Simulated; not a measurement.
# LiF (Griceite, Fm-3m): heat capacity C_V against temperature, fitted and tested on a withheld row

System: LiF (Griceite, Fm-3m), 1 Li and 1 F in the cell. Cell as run: a = 2.764, b = 2.764, c = 2.764 Å, angles 60.0, 60.0, 60.0°, 2 atoms. From the study “LiF (Griceite, Fm-3m): from the cell to its phonons”.

Method: DFT LDA, scalar-relativistic, plane waves, PAW. Settings shared by all rows: cutoff 420 eV, 12×12×12 k-mesh, 4×4×4 q-mesh, fixed occupations. Without the field, the optical modes at Γ form one degenerate level at 339 cm⁻¹. With the macroscopic field of the longitudinal modes the top of the zone-centre spectrum lies at 668 cm⁻¹, against 339 cm⁻¹ without it. These are harmonic frequencies at zero temperature: anharmonic shifts, linewidths and thermal expansion are left out.

Harmonic thermodynamic functions per atom, from the density of states. Interpolated from a 4×4×4 q mesh.

Results; the value marked ? is withheld:

```csv
temperature (K),heat capacity C_V (J/mol-atom/K)
0,0.00
50,0.78
100,5.75
200,15.33
300,19.71
400,21.75
500,22.81
600,?
700,23.82
800,24.07
900,24.25
1000,24.38
```

Q: Fit the rows given and predict the heat capacity C_V at temperature = 600 K.

**Law.** At high temperature the harmonic heat capacity approaches 3R as C_V = 3R (1 − Θ²/20T² + b/T⁴), a parabola in 1/T², with Θ the second-moment Debye temperature. Only rows above 0.85 × 3R are used. In symbols, C_V = c0 + c1 w + c2 w², w = 10⁴/T², with heat capacity C_V in J/mol-atom/K.

**Fit.** Least squares on 6 rows gives c0 = 24.941, c1 = -57.1024 and c2 = 96.6348.

```csv
temperature (K),w,computed,fit,computed − fit
400,0.0625,21.75,21.750,0.000
500,0.04,22.81,22.812,-0.002
700,0.020408,23.82,23.816,0.004
800,0.015625,24.07,24.072,-0.002
900,0.012346,24.25,24.251,-0.001
1000,0.01,24.38,24.380,0.000
```

The intercept, 24.94, stands against 3R = 24.94 J/(mol K). From the linear term, Θ = √(−20 × 10⁴ c1 / c0) = 677 K.

**Prediction.** At temperature = 600 K, w = 0.027778, so the law predicts 23.429 J/mol-atom/K. The computed value is 23.43 J/mol-atom/K, within one unit of its last digit of the prediction. The row lies between fitted rows, so this is an interpolation. The miss is of the size of the rounding of the printed values.

Cost of the run (DFPT phonons, LDA, LiF, 2 atoms, k-mesh 12×12×12, cutoff 420 eV, q-mesh 4×4×4): 37 s of wall time on 4 threads of Arm Neoverse V1, shared host.

[Logs are printed without paths, hosts, clocks, repeated set-up lines and the standing remarks that a program may print on its own settings, such as how far it seeks lower states.]

[Hosts, paths, dates, database ids (printed as entryN), source tags and the programs' standing remarks are cut or masked in the printed files.]
